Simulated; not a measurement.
# V_N-Pt_Al (−1) in a 72-atom cell of AlN (P6_3mc)

One charge state (−1) of a complex in AlN (P6_3mc), run in a cell of 72 host atoms with 1 site emptied and Pt put on another atom's site.

Program: an electronic-structure code. Level of theory: plane-wave PAW DFT, r2SCAN; relaxation and single points of a defect supercell at fixed charge in a uniform background. Results are calculated unless marked as measured.

## Step 1: The starting structure

The cell holds 71 atoms: 35 Al, 35 N and 1 Pt. Its edges and angles: a = 9.320 Å, b = 9.320 Å, c = 9.956 Å, α = 90.0°, β = 90.0°, γ = 120.0°. It derives from AlN (space group P6_3mc). Nearest the centre at fractional (0.667, 0.500, 0.470): Pt57 at 0.94 Å, Al33 at 2.37 Å, N63 at 2.37 Å, Al26 at 2.39 Å, N66 at 2.39 Å, N58 at 2.39 Å, Al34 at 2.39 Å, N59 at 2.92 Å. The cell carries charge −1.

Coordinates:

```xyz
71
Lattice="9.3196 0.0000 0.0000 -4.6598 8.0710 0.0000 0.0000 0.0000 9.9565" Properties=species:S:1:pos:R:3 pbc="T T T"
Al    1.5533    0.8968    2.4852
Al    0.0000    1.7936    4.9743
N     1.5533    0.8968    4.3848
N     0.0000    1.7936    1.8957
Al    1.5533    0.8968    7.4634
Al    0.0000    1.7936    9.9525
N     1.5533    0.8968    9.3631
N     0.0000    1.7936    6.8739
Al    0.0000    3.5871    2.4852
Al   -1.5533    4.4839    4.9743
N     0.0000    3.5871    4.3848
N    -1.5533    4.4839    1.8957
Al    0.0000    3.5871    7.4634
Al   -1.5533    4.4839    9.9525
N     0.0000    3.5871    9.3631
N    -1.5533    4.4839    6.8739
Al   -1.5533    6.2774    2.4852
Al   -3.1065    7.1742    4.9743
N    -1.5533    6.2774    4.3848
N    -3.1065    7.1742    1.8957
Al   -1.5533    6.2774    7.4634
Al   -3.1065    7.1742    9.9525
N    -1.5533    6.2774    9.3631
N    -3.1065    7.1742    6.8739
Al    4.6598    0.8968    2.4852
Al    3.1065    1.7936    4.9743
N     4.6598    0.8968    4.3848
N     3.1065    1.7936    1.8957
Al    4.6598    0.8968    7.4634
Al    3.1065    1.7936    9.9525
N     4.6598    0.8968    9.3631
N     3.1065    1.7936    6.8739
Al    3.1065    3.5871    2.4852
Al    1.5533    4.4839    4.9743
N     1.5533    4.4839    1.8957
Al    3.1065    3.5871    7.4634
Al    1.5533    4.4839    9.9525
N     3.1065    3.5871    9.3631
N     1.5533    4.4839    6.8739
Al    1.5533    6.2774    2.4852
Al    0.0000    7.1742    4.9743
N     1.5533    6.2774    4.3848
N     0.0000    7.1742    1.8957
Al    1.5533    6.2774    7.4634
Al    0.0000    7.1742    9.9525
N     1.5533    6.2774    9.3631
N     0.0000    7.1742    6.8739
Al    7.7663    0.8968    2.4852
Al    6.2130    1.7936    4.9743
N     7.7663    0.8968    4.3848
N     6.2130    1.7936    1.8957
Al    7.7663    0.8968    7.4634
Al    6.2130    1.7936    9.9525
N     7.7663    0.8968    9.3631
N     6.2130    1.7936    6.8739
Al    6.2130    3.5871    2.4852
Pt    4.6598    4.4839    4.9743
N     6.2130    3.5871    4.3848
N     4.6598    4.4839    1.8957
Al    6.2130    3.5871    7.4634
Al    4.6598    4.4839    9.9525
N     6.2130    3.5871    9.3631
N     4.6598    4.4839    6.8739
Al    4.6598    6.2774    2.4852
Al    3.1065    7.1742    4.9743
N     4.6598    6.2774    4.3848
N     3.1065    7.1742    1.8957
Al    4.6598    6.2774    7.4634
Al    3.1065    7.1742    9.9525
N     4.6598    6.2774    9.3631
N     3.1065    7.1742    6.8739
```

Screening for the image-charge correction: ε∞ = (4.49, 4.49, 4.72), ε0 = (8.15, 8.15, 9.65), computed on the host (DFPT, PBEsol, on the r2SCAN cell), and a cell off the functional's own equilibrium shifts the ionic part.

The cell's shortest repeat is 9.3 Å.

The total moment is held at 1 μB.

## Step 2: Relaxing the atoms, r2SCAN

Random displacements of about 0.05 Å break the site symmetry at the start, so that the relaxation can reach a distorted minimum if there is one. Forces are taken at one point at (¼, ¼, ¼). The cell holds 1 electron more than the neutral one, with a uniform background that keeps it neutral on the whole. The electron count is odd, so at least one spin is unpaired; this run locks the moment at 1 μB.

qm1_M1.relax/input.yaml

```yaml
crystal:
  lattice:
    - [9.31956554, 9.0e-08, 0.0]
    - [-4.65978284, 8.07098046, 0.0]
    - [0.0, 0.0, 9.95647772]
  atoms:
    - { symbol: Al, position: [0.22222222, 0.11111111, 0.24960167] }
    - { symbol: Al, position: [0.11111111, 0.22222222, 0.49960167] }
    - { symbol: "N", position: [0.22222222, 0.11111111, 0.44039833] }
    - { symbol: "N", position: [0.11111111, 0.22222222, 0.19039833] }
    - { symbol: Al, position: [0.22222222, 0.11111111, 0.74960167] }
    - { symbol: Al, position: [0.11111111, 0.22222222, 0.99960167] }
    - { symbol: "N", position: [0.22222222, 0.11111111, 0.94039833] }
    - { symbol: "N", position: [0.11111111, 0.22222222, 0.69039833] }
    - { symbol: Al, position: [0.22222222, 0.44444444, 0.24960167] }
    - { symbol: Al, position: [0.11111111, 0.55555556, 0.49960167] }
    - { symbol: "N", position: [0.22222222, 0.44444444, 0.44039833] }
    - { symbol: "N", position: [0.11111111, 0.55555556, 0.19039833] }
    - { symbol: Al, position: [0.22222222, 0.44444444, 0.74960167] }
    - { symbol: Al, position: [0.11111111, 0.55555556, 0.99960167] }
    - { symbol: "N", position: [0.22222222, 0.44444444, 0.94039833] }
    - { symbol: "N", position: [0.11111111, 0.55555556, 0.69039833] }
    - { symbol: Al, position: [0.22222222, 0.77777778, 0.24960167] }
    - { symbol: Al, position: [0.11111111, 0.88888889, 0.49960167] }
    - { symbol: "N", position: [0.22222222, 0.77777778, 0.44039833] }
    - { symbol: "N", position: [0.11111111, 0.88888889, 0.19039833] }
    - { symbol: Al, position: [0.22222222, 0.77777778, 0.74960167] }
    - { symbol: Al, position: [0.11111111, 0.88888889, 0.99960167] }
    - { symbol: "N", position: [0.22222222, 0.77777778, 0.94039833] }
    - { symbol: "N", position: [0.11111111, 0.88888889, 0.69039833] }
    - { symbol: Al, position: [0.55555556, 0.11111111, 0.24960167] }
    - { symbol: Al, position: [0.44444444, 0.22222222, 0.49960167] }
    - { symbol: "N", position: [0.55555556, 0.11111111, 0.44039833] }
    - { symbol: "N", position: [0.44444444, 0.22222222, 0.19039833] }
    - { symbol: Al, position: [0.55555556, 0.11111111, 0.74960167] }
    - { symbol: Al, position: [0.44444444, 0.22222222, 0.99960167] }
    - { symbol: "N", position: [0.55555556, 0.11111111, 0.94039833] }
    - { symbol: "N", position: [0.44444444, 0.22222222, 0.69039833] }
    - { symbol: Al, position: [0.55555556, 0.44444444, 0.24960167] }
    - { symbol: Al, position: [0.44444444, 0.55555556, 0.49960167] }
    - { symbol: "N", position: [0.44444444, 0.55555556, 0.19039833] }
    - { symbol: Al, position: [0.55555556, 0.44444444, 0.74960167] }
    - { symbol: Al, position: [0.44444444, 0.55555556, 0.99960167] }
    - { symbol: "N", position: [0.55555556, 0.44444444, 0.94039833] }
    - { symbol: "N", position: [0.44444444, 0.55555556, 0.69039833] }
    - { symbol: Al, position: [0.55555556, 0.77777778, 0.24960167] }
    - { symbol: Al, position: [0.44444444, 0.88888889, 0.49960167] }
    - { symbol: "N", position: [0.55555556, 0.77777778, 0.44039833] }
    - { symbol: "N", position: [0.44444444, 0.88888889, 0.19039833] }
    - { symbol: Al, position: [0.55555556, 0.77777778, 0.74960167] }
    - { symbol: Al, position: [0.44444444, 0.88888889, 0.99960167] }
    - { symbol: "N", position: [0.55555556, 0.77777778, 0.94039833] }
    - { symbol: "N", position: [0.44444444, 0.88888889, 0.69039833] }
    - { symbol: Al, position: [0.88888889, 0.11111111, 0.24960167] }
    - { symbol: Al, position: [0.77777778, 0.22222222, 0.49960167] }
    - { symbol: "N", position: [0.88888889, 0.11111111, 0.44039833] }
    - { symbol: "N", position: [0.77777778, 0.22222222, 0.19039833] }
    - { symbol: Al, position: [0.88888889, 0.11111111, 0.74960167] }
    - { symbol: Al, position: [0.77777778, 0.22222222, 0.99960167] }
    - { symbol: "N", position: [0.88888889, 0.11111111, 0.94039833] }
    - { symbol: "N", position: [0.77777778, 0.22222222, 0.69039833] }
    - { symbol: Al, position: [0.88888889, 0.44444444, 0.24960167] }
    - { symbol: Pt, position: [0.77777778, 0.55555556, 0.49960167] }
    - { symbol: "N", position: [0.88888889, 0.44444444, 0.44039833] }
    - { symbol: "N", position: [0.77777778, 0.55555556, 0.19039833] }
    - { symbol: Al, position: [0.88888889, 0.44444444, 0.74960167] }
    - { symbol: Al, position: [0.77777778, 0.55555556, 0.99960167] }
    - { symbol: "N", position: [0.88888889, 0.44444444, 0.94039833] }
    - { symbol: "N", position: [0.77777778, 0.55555556, 0.69039833] }
    - { symbol: Al, position: [0.88888889, 0.77777778, 0.24960167] }
    - { symbol: Al, position: [0.77777778, 0.88888889, 0.49960167] }
    - { symbol: "N", position: [0.88888889, 0.77777778, 0.44039833] }
    - { symbol: "N", position: [0.77777778, 0.88888889, 0.19039833] }
    - { symbol: Al, position: [0.88888889, 0.77777778, 0.74960167] }
    - { symbol: Al, position: [0.77777778, 0.88888889, 0.99960167] }
    - { symbol: "N", position: [0.88888889, 0.77777778, 0.94039833] }
    - { symbol: "N", position: [0.77777778, 0.88888889, 0.69039833] }
  host:
    repeats: [3, 3, 2]
    atoms:
      - { symbol: Al, position: [0.66666667, 0.33333333, 0.49920333] }
      - { symbol: Al, position: [0.33333333, 0.66666667, 0.99920333] }
      - { symbol: "N", position: [0.66666667, 0.33333333, 0.88079667] }
      - { symbol: "N", position: [0.33333333, 0.66666667, 0.38079667] }
total_charge: -1
basis:
  ecutwfc: 500
  xc_grid: 2
hamiltonian:
  xc: r2scan
  pseudopotentials: { kind: paw, paw: { folder: soft_1 } }
kpoints:
  mp_grid: { grid: [1, 1, 1], shift: [0.25, 0.25, 0.25] }
magnetization:
  spin_polarized: true
  initial_magnetization: 1
  spin_locking: { lock_magnetization: hard }
scf:
  occupations: { method: fixed }
  max_iter: 60
output:
  forces: true
  charged_corrections:
    epsilon: [4.49, 4.49, 4.72]
    static_epsilon: [8.15, 8.15, 9.65]
    defect_position: [0.666667, 0.5, 0.47]
relax:
  f_tol: 0.02
  max_steps: 80
  random_displacement: { amplitude: 0.05, seed: 6480 }
checkpoint:
  write: "../qm1_M1.relax.run"
  compress: false
  write_wavefunctions: true
  write_every: 100000
```

On the command line:

```sh
dft run input.yaml --threads 4 --pin off --max-ram 15073MiB --backend cpu --events-out ev --progress --plain --runs-dir out
```

Numbers of over 12 decimals in the logs are rounded to 6 here.

Output:

```text
[... repeated set-up lines and file paths are left out, and long positions are rounded to six places ...]
Warning: This run holds its total moment fixed (magnetization.spin_locking.lock_magnetization: hard) and mixes its density by anderson or broyden (scf.mixing.algorithm, typed or taken by auto). [...]
Engine: dft, aarch64-unknown-linux-gnu
Pseudopotentials: kind: paw
Pseudopotential: Al, paw, valence charge 3, recommended cutoff 500 eV (meta_gga), soft_1/Al.paw
Pseudopotential: N, paw, valence charge 5, recommended cutoff 500 eV (meta_gga), soft_1/N.paw
Pseudopotential: Pt, paw, valence charge 18, recommended cutoff 500 eV (meta_gga), soft_1/Pt.paw
Functional definition: r2SCAN
  parameter k0 = 0.174
  parameter k1 = 0.065
  parameter a1 = 4.9479
  exchange = r2scan_x(k0 = k0, k1 = k1, a1 = a1)
  correlation = r2scan_c
Crystal: 71 atoms, lattice volume = 748.907 Å³
Basis set: ecut = 500 eV, 18913 PW (Γ), exchange–correlation on 144×144×150 points (8 copies of the dense FFT grid, shifted against one another)
Bands: 221, of which v1, the nominal top of the filled ones, is band 150 counted from 1 (149 counted from 0)
Symmetry: 1 space group operations
k-points: 1
Non-local potential: Al, projectors of the file, l = 0: 2, l = 1: 2, l = 2: 1
Non-local potential: N, projectors of the file, l = 0: 2, l = 1: 2, l = 2: 1
Non-local potential: Pt, projectors of the file, l = 0: 3, l = 1: 2, l = 2: 2, l = 3: 1
PAW form: soft (Blöchl's): semilocal exchange-correlation on the pseudo side does not see the compensation charge
PAW frozen core: Al, regenerated for the run's functional (the file was generated under x = pbe(κ = 0.804, μ = 0.219515), c = pbe(β = 0.066725))
PAW frozen core: N, regenerated for the run's functional (the file was generated under x = pbe(κ = 0.804, μ = 0.219515), c = pbe(β = 0.066725))
PAW frozen core: Pt, regenerated for the run's functional (the file was generated under x = pbe(κ = 0.804, μ = 0.219515), c = pbe(β = 0.066725))
PAW one-centre angular grid: Al, 302 points (default); XC on 160 Gauss nodes
PAW one-centre angular grid: N, 302 points (default); XC on 160 Gauss nodes
PAW one-centre angular grid: Pt, 590 points (default); XC on 160 Gauss nodes
Initial density: superposition of atomic densities (chi_scale 0.1, normalization cell, long waves kept (reshape's long-wave potential 0.22 eV rms))
Starting moments: Σ|m| = 1 μB on 71 of 71 sites
Initial wavefunctions: pseudopotential atomic-orbital guess
Functional: x = r2scan, c = r2scan; τ floored in thin density (d = 2e-4 eV/Å³)
SCF iter   1: F=—  HF=-45047.204763 eV  |F-HF|=—  |Δ(HF+E_count)|=         —  Δρ=6.54e-2 (↑6.38e-2 ↓6.54e-2)  dr2=1.53e2  dr2_τ=4.66e0  dr2_m=1.78e-1  M=1.000 μB ∫|m|=1.018 μB  β_m=1.20  ethr=3.10e-3  ⟨swp⟩=4.5  Hψ=1516  notcnv=0  defer=134
preconditioner: auto → Resta (q_TF=auto, 2.341 Å⁻¹)  ε∞=3.4  [insulator: Δε(μ)=0.236 eV  Ē_g=14.889 eV  n_scr=162 (ndim 8)  ℏωp=23.1 eV  f_vac=0.000  ε∞_Penn≈3.4]
spin=Collinear: Resta preconditioning applied to the charge; magnetization (m = ρ↑ − ρ↓) channel mixes plain (no charge-response kernel on spin).
SCF iter   2: F=—  HF=-45018.266493 eV  |F-HF|=—  |Δ(HF+E_count)|=    2.89e1  Δρ=3.38e-2 (↑3.38e-2 ↓3.37e-2)  dr2=4.14e1  dr2_τ=3.68e-1  dr2_m=3.42e-3  M=1.000 μB ∫|m|=1.139 μB  β_m=1.20  ethr=3.10e-3  ⟨swp⟩=3.0  Hψ=760  notcnv=0  defer=139  κ⁻¹=1.0e0(r=1)
SCF iter   3: F=—  HF=-45014.537848 eV  |F-HF|=—  |Δ(HF+E_count)|=    3.73e0  Δρ=1.73e-2 (↑1.73e-2 ↓1.73e-2)  dr2=5.81e0  dr2_τ=6.03e-2  dr2_m=1.55e-3  M=1.000 μB ∫|m|=1.208 μB  β_m=1.20  ethr=3.10e-3  ⟨swp⟩=2.0  Hψ=750  notcnv=0  defer=137  κ⁻¹=6.8e-2(r=2)
SCF iter   4: F=—  HF=-45015.170637 eV  |F-HF|=—  |Δ(HF+E_count)|=   6.33e-1  Δρ=1.14e-2 (↑1.14e-2 ↓1.14e-2)  dr2=2.01e0  dr2_τ=2.84e-2  dr2_m=2.78e-4  M=1.000 μB ∫|m|=1.212 μB  β_m=1.20  ethr=1.94e-3  ⟨swp⟩=2.0  Hψ=313  notcnv=0  defer=138  κ⁻¹=6.7e-3(r=3)
SCF iter   5: F=—  HF=-45015.345565 eV  |F-HF|=—  |Δ(HF+E_count)|=   1.75e-1  Δρ=1.63e-3 (↑1.55e-3 ↓1.63e-3)  dr2=4.99e-2  dr2_τ=1.17e-3  dr2_m=4.83e-4  M=1.000 μB ∫|m|=1.217 μB  β_m=1.20  ethr=6.72e-4  ⟨swp⟩=2.0  Hψ=321  notcnv=0  defer=138  κ⁻¹=2.7e-4(r=4)
SCF iter   6: F=—  HF=-45015.350883 eV  |F-HF|=—  |Δ(HF+E_count)|=   5.32e-3  Δρ=8.39e-4 (↑8.39e-4 ↓8.26e-4)  dr2=1.25e-2  dr2_τ=2.13e-4  dr2_m=1.35e-4  M=1.000 μB ∫|m|=1.215 μB  β_m=1.20  ethr=1.67e-5  ⟨swp⟩=2.0  Hψ=757  notcnv=0  defer=139  κ⁻¹=1.1e-4(r=5)
SCF iter   7: F=—  HF=-45015.352230 eV  |F-HF|=—  |Δ(HF+E_count)|=   1.35e-3  Δρ=5.50e-4 (↑5.50e-4 ↓5.48e-4)  dr2=4.88e-3  dr2_τ=9.39e-5  dr2_m=8.86e-6  M=1.000 μB ∫|m|=1.211 μB  β_m=1.20  ethr=4.19e-6  ⟨swp⟩=2.0  Hψ=317  notcnv=0  defer=139  κ⁻¹=2.8e-5(r=6)
SCF iter   8: F=—  HF=-45015.352512 eV  |F-HF|=—  |Δ(HF+E_count)|=   2.82e-4  Δρ=1.68e-4 (↑1.66e-4 ↓1.68e-4)  dr2=5.89e-4  dr2_τ=9.92e-6  dr2_m=5.51e-6  M=1.000 μB ∫|m|=1.206 μB  β_m=1.20  ethr=1.63e-6  ⟨swp⟩=2.5  Hψ=477  notcnv=0  defer=139  κ⁻¹=2.9e-6(r=7)
SCF iter   9: F=—  HF=-45015.352649 eV  |F-HF|=—  |Δ(HF+E_count)|=   1.38e-4  Δρ=8.35e-5 (↑7.86e-5 ↓8.35e-5)  dr2=1.58e-4  dr2_τ=2.60e-6  dr2_m=6.99e-7  M=1.000 μB ∫|m|=1.205 μB  β_m=1.20  ethr=1.97e-7  ⟨swp⟩=2.0  Hψ=604  notcnv=0  defer=139  κ⁻¹=7.5e-7(r=8)
[...]
relax step  10: F+E_penalty+E_count = -45022.13091099 eV  Δ(F+E_penalty+E_count) = -4.895e-4 eV  max|allowed force component| = 5.191e-2 eV/Å  Δτ_max = 0.0072 Å  (9 SCF iters, accepted)
[...]
relax step  11: F+E_penalty+E_count = -45022.13131299 eV  Δ(F+E_penalty+E_count) = -4.020e-4 eV  max|allowed force component| = 1.161e-2 eV/Å  Δτ_max = 0.0065 Å  (8 SCF iters, accepted)
NSCF: frozen V_eff on 1 k-points
the band table was solved once a step of the walk had ended and its energy, with any forces and stress, was formed, with the checks that follow a solve (2322 applications of the Hamiltonian). They found nothing against the state; [...]
iter 1 solved again at ethr=5.38e-12 eV; its pass at ethr=3.10e-3 eV (dr2=1.61e-8 eV) is discarded
SCF iter   1: F=—  HF=-45022.131313 eV  |F-HF|=—  |Δ(HF+E_count)|=         —  Δρ=1.02e-6 (↑9.28e-7 ↓1.02e-6)  dr2=1.62e-8  dr2_τ=3.40e-10  dr2_m=5.79e-10  M=1.000 μB ∫|m|=1.203 μB  β_m=1.20  ethr=5.38e-12  ⟨swp⟩=1.0  Hψ=1234  notcnv=0
SCF iter   2: F=-45022.131313 eV  HF=-45022.131313 eV  |F-HF|=4.87e-9  |Δ(HF+E_count)|=   4.55e-9  Δρ=6.86e-7 (↑6.71e-7 ↓6.86e-7)  dr2=8.15e-9  dr2_τ=1.25e-10  dr2_m=3.83e-11  M=1.000 μB ∫|m|=1.203 μB  ethr=5.38e-12  ⟨swp⟩=2.5  Hψ=750  notcnv=0
SCF 12 converged in 2 iterations: F = -45022.131313 eV  dr2 = 8.15e-9
NSCF: frozen V_eff on 1 k-points
the band table was solved once a step of the walk had ended and its energy, with any forces and stress, was formed, with the checks that follow a solve (1579 applications of the Hamiltonian). They found nothing against the state; [...]
SCF converged after 2 iterations
Stability not checked: this state was not tested for a lower state beside it, because the mixer in use, unlike msr1, does not test its closes by its own steps (another_mixer; see scf.mixing.algorithm and scf.lower_state_search)
Magnetization: 1.0000 μB (150.0000 up, 149.0000 down)
Absolute magnetization: 1.2081 μB (∫|ρ↑−ρ↓|, with the PAW one-centre terms)
Spin contamination: 0.0061 ħ² per cell (⟨S²⟩ above its minimum at these occupations)
Per-site moments (μB) at R_I (Å): [(4.418599109761786e-6, 0.780912), (2.3140918186287234e-5, 0.781194), (-0.000950055, 0.781923), [... 68 left out ...]
Free energy (F): -45022.131313 eV
Harris-Foulkes:  -45022.131313 eV  (|F-HF|=4.87e-9)
Internal energy: -45022.131313 eV  (E = F + TS)
E sigma→0 (E₀):  -45022.131313 eV
Fermi energy:    8.211680 (↑ 8.151436, ↓ 8.211680) eV
--- Per-component energies (eV) ---
  E_band       = 69.490589
  E_kinetic    = 6130.704531
  E_local      = -10415.129304  (includes V_loc(G=0)·N_el)
  E_nonlocal   = 1735.565423
  E_hartree    = 4005.146495
  E_xc         = -3599.581434
  E_vxc        = -4438.877452  (∫ρ·V_xc dr)
  E_paw        = -30685.296551  (= ΣΔE_a)
  E_vpaw       = -1193.925288  (= ΣTr[D̂ρ^β])
  E_aug_tail   = 0.001111  (compensation charges beyond the density's cutoff)
  E_vtau       = 240.857531  (kinetic-family band-sum trace: ∫τ·v_τ [+ j·A + Jᵃ·Aᵃ] dr)
  E_ewald      = -12190.171415
  E_core_change = -3.370168  (= ΣΔE_core)
  E_smearing   = -0.000000  (= −TS)
  E_closure    = 0.000000  (closes the sum)
  E_deformation_potential = -17.345455  (in the stress; not in F)
  Σ components = -45022.131313   (vs F -45022.131313, Δ=0.00e0)
--- Forces (eV/Å), atoms counted from 1 ---
  atom   1  Al    -0.00013878     0.00193935    -0.00166955
  atom   2  Al    -0.00139060     0.00233305     0.00067873
  [... 23 atoms left out ...]
  atom  26  Al    -0.00072342     0.00247831     0.00099743
  [... 6 atoms left out ...]
  atom  33  Al     0.00101292     0.00282887    -0.00381713
  atom  34  Al     0.00149856    -0.00379228    -0.00031769
  [... 1 atom left out ...]
  atom  36  Al    -0.00109608    -0.00186674    -0.00153781
  [... 20 atoms left out ...]
  atom  57  Pt     0.00801934     0.01159791    -0.00441982
  atom  58  N     -0.00376287    -0.00140136     0.00179933
  atom  59  N     -0.00232943    -0.00132764     0.00024722
  [... 3 atoms left out ...]
  atom  63  N     -0.00271843    -0.00208205    -0.00394044
  atom  64  Al    -0.00033650    -0.00473819     0.00647955
  [... 1 atom left out ...]
  atom  66  N     -0.00241027    -0.00352208    -0.00180890
  [... 5 atoms left out ...]
  max |Σ_I F_I| component: 2.63e-2 eV/Å
--- Charged-cell corrections in eV (Makov–Payne, q = -1.000 e, ε = [8.150, 8.150, 9.650]) ---
  F (periodic)     = -45022.131313  (uncorrected; the corrections below are reported, never added to it)
  E_corr1          = +0.262777  (monopole, q²α_M/2ε̄L, of the cell on which ε is isotropic)
  F Makov-Payne    = -45021.868535  (F + E_corr1; no measured alignment; for a localised charge, not one spread in a band: unchecked)
  no potential alignment in this run, which stands beside a crystal: run the host's input off dft write-host-input, and read the two finished runs by dft place-levels (neither reads a slab, a wire or a sheet, whose cell leaves a vacuum)
--- Band table (eV) ---
  k-point 0 ↑: bands = ["-91.3040", "-45.1653", "-44.8892", "-44.5930", [... 213 left out ...] "17.9636", "18.0423", "18.0713", "18.1865"]
  k-point 0 ↓: bands = ["-91.0738", "-44.7324", "-44.6140", "-44.4457", [... 213 left out ...] "17.9770", "18.0635", "18.0791", "18.2182"]
--- Relaxed structure (11 steps of the walk, 10 accepted, 0 SCFs on fresh bases) ---
  F+E_penalty+E_count = -45022.13131299 eV   max|allowed force component| = 1.161e-2 eV/Å
  atoms:
    - { symbol: Al, position: [0.224783, 0.112477, 0.252706] }
    - { symbol: Al, position: [0.116019, 0.224785, 0.499924] }
    [... 23 atoms left out ...]
    - { symbol: Al, position: [0.457983, 0.227593, 0.504283] }
    [... 6 atoms left out ...]
    - { symbol: Al, position: [0.560437, 0.447410, 0.243401] }
    - { symbol: Al, position: [0.458320, 0.564144, 0.504344] }
    [... 1 atom left out ...]
    - { symbol: Al, position: [0.551002, 0.442391, 0.748195] }
    [... 20 atoms left out ...]
    - { symbol: Pt, position: [0.688855, 0.509333, 0.473344] }
    - { symbol: N, position: [0.897680, 0.439065, 0.438108] }
    - { symbol: N, position: [0.783617, 0.558844, 0.186908] }
    [... 3 atoms left out ...]
    - { symbol: N, position: [0.770463, 0.551656, 0.697253] }
    - { symbol: Al, position: [0.891321, 0.780718, 0.253230] }
    [... 1 atom left out ...]
    - { symbol: N, position: [0.898423, 0.795503, 0.437051] }
    [... 5 atoms left out ...]
```

It took 5.2 min on 4 threads of Arm Neoverse V2, shared host; peak memory 2.7 GiB.

[end of part 1 of 2]

[Logs are printed without paths, hosts, clocks, repeated set-up lines and the standing remarks that a program may print on its own settings, such as how far it seeks lower states.]

[Hosts, paths, dates, database ids (printed as entryN), source tags and the programs' standing remarks are cut or masked in the printed files.]

[A defect's name tells the site on which it was built; relaxed atoms can leave that site.]

[For some hosts the program warned that the k-mesh of the response run may be too coarse for force constants and the static dielectric constant; such warnings are not shown here.]
